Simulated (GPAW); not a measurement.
```
BN (Fmm2): one start, several treatments of the self-energy
1.0
     0.00000    3.49532    2.16609
     1.25163    0.00000    2.16609
     1.25163    3.49532    0.00000
B N
1 1
Direct
  0.00005 0.00005 0.99995
  0.66667 0.66667 0.33333
# method: DFT, LDA, plane waves, PAW (and 3 further levels or steps)
# program: GPAW 26.7.0
# settings of one run: cutoff 600 eV, GPAW PAW setups 1.2.1 data release, 6×6×6 k-mesh, nbands 97
# cost: 6 runs, 18 min in all on 4 MPI ranks of Arm Neoverse N1, shared host (the runs of this entry)
# notes: The cell and positions are those that the Materials Project relaxed with its own functionals (PBE, PBE+U or r2SCAN), kept fixed. This is not the form that BN usually takes at ambient conditions. Bands and cutoff are finite, so the gap is not at the basis limit. The miss can reach some tenths of an eV and take either sign; the mesh is an error of its own. The program warns of a poor linear fit in the extrapolation of some level, so the extrapolated values are rough. The 6×6×6 mesh is coarse for this cell, which bears on the long-range parts of exchange and screening.
# G0W0, Godby-Needs plasmon pole: 5.205 eV
# one-shot HSE06: 5.124 eV
# G0W0, extrapolated in the cutoff: 5.503 eV
# one-shot Hartree-Fock: 11.732 eV
# G0W0, full frequency, Hilbert transform: 5.224 eV
# known limits: not at the basis limit; coarse k mesh
```

[Paths, hosts, dates, memory and timing lines, banners, echoed tables and standing remarks are left out of the program output.]

[Logs are printed without paths, hosts, clocks, repeated set-up lines and the standing remarks that a program may print on its own settings, such as how far it seeks lower states.]

[Runs of the session that timed out or met a known fault of the program may be left out.]

[Hosts, paths, dates, database ids (printed as entryN), source tags and the programs' standing remarks are cut or masked in the printed files.]
